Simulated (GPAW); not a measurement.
GaAs (P6_3mc), treated twice.

It takes space group P6_3mc (No. 186, hexagonal). The conventional cell has a = 3.994 Å, b = 3.994 Å, c = 6.586 Å, α = 90.00°, β = 90.00°, γ = 120.00°. Nearest to Ga lie 4 As at 2.45 to 2.46 Å. Nearest to As lie 4 Ga at 2.45 to 2.46 Å. Farther neighbours are not listed.

```
Ga As
1.0
     3.99359    0.00000    0.00000
    -1.99680    3.45855    0.00000
     0.00000    0.00000    6.58611
Ga As
2 2
Direct
  0.33333 0.66667 0.00000
  0.66667 0.33333 0.50000
  0.33333 0.66667 0.37402
  0.66667 0.33333 0.87402
```

The cell and positions are those that the Materials Project relaxed with its own functionals (PBE, PBE+U or r2SCAN), kept fixed. This is not the form that GaAs usually takes at ambient conditions.

The first (GPAW, G0W0 on LDA, PAW, 3×3×2 mesh, 206 bands, screening to 100 eV, Godby-Needs plasmon pole) moved the gap on the mesh from 0.31 eV to 1.50 eV.

Q: What gap does the second give (GPAW, G0W0 with rALDA vertex on LDA, PAW, 3×3×2 mesh, 96 bands, screening to 60 eV, Godby-Needs plasmon pole)?

1.46 eV, that is −0.05 eV from the first. 

These stock PAW sets were not made for GW; the filled d or f shell of As and Ga lies in the frozen core, which bears on start and correction.

In the G0W0 with rALDA vertex run levels were corrected at 1 k point alone, so a gap called «on the mesh» is the least over those, and an edge elsewhere would be missed.

Measured cost of this study's runs, whether or not they are used above (GPAW, LDA, GaAs, 4 atoms, k-mesh 3×3×2, cutoff 450 eV), all on 4 MPI ranks of Arm Neoverse N1, shared host:

| run | bands | screening cutoff | frequencies | wall time |
| --- | --- | --- | --- | --- |
| states at fixed density | 216 | – | – | 31 s |
| GW | 206 | 100 eV | plasmon pole | 4.7 min |
| GW | 96 | 60 eV | plasmon pole | 70 s |

Each time is that of one step. Some steps read the files of earlier runs, which need not all be listed here.

[Paths, hosts, dates, memory and timing lines, banners, echoed tables and standing remarks are left out of the program output.]

[Logs are printed without paths, hosts, clocks, repeated set-up lines and the standing remarks that a program may print on its own settings, such as how far it seeks lower states.]

[Runs of the session that timed out or met a known fault of the program may be left out.]

[Hosts, paths, dates, database ids (printed as entryN), source tags and the programs' standing remarks are cut or masked in the printed files.]
